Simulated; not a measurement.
Rows from a G0W0 calculation on GaP (P6_3mc) (G0W0 on r2SCAN, plane waves, PAW; 6×6×4 mesh, 241 empty bands, screening to 120 eV, hard PAW files), in eV. Spin-orbit coupling is left out.

```tsv
row	Σx	Σc	Vxc	Z
A	-9.24	-3.82	-13.25	0.80
B	-17.20	1.22	-15.61	0.78
C	-8.57	-4.19	-12.97	0.79
D	-10.60	-4.07	-14.84	0.79
E	-16.66	1.62	-14.63	0.77
F	-7.59	-3.72	-11.42	0.80
```

**Question.** Which rows are filled states and which are empty ones, and how can one tell?

Filled: B and E. Empty: A, C, D and F. The sign of Σc tells: for a filled state bare exchange, which holds its interaction with itself, lies below Vxc (Σx − Vxc is -1.6 eV or lower here) and screening gives part back as a positive Σc. For an empty state Σx lies above Vxc (+3.8 eV or more) and the Coulomb hole leaves Σc negative.

Measured cost: 66 s on 1 × NVIDIA H100 80GB HBM3 (shared by up to 6 runs) with 3 threads of AMD EPYC 7R13 (Zen 3), shared host (G0W0, r2SCAN, GaP, 4 atoms, k-mesh 6×6×4, cutoff 1300 eV, 241 empty bands, screening cutoff 120 eV, contour deformation).

[Paths, hosts, dates, memory and timing lines, banners, echoed tables and standing remarks are left out of the program output.]

[Logs are printed without paths, hosts, clocks, repeated set-up lines and the standing remarks that a program may print on its own settings, such as how far it seeks lower states.]

[Runs of the session that timed out or met a known fault of the program may be left out.]

[Cells called generated may have been cut or substituted from an entry of the Crystallography Open Database or the Materials Project.]

[Hosts, paths, dates, database ids (printed as entryN), source tags and the programs' standing remarks are cut or masked in the printed files.]
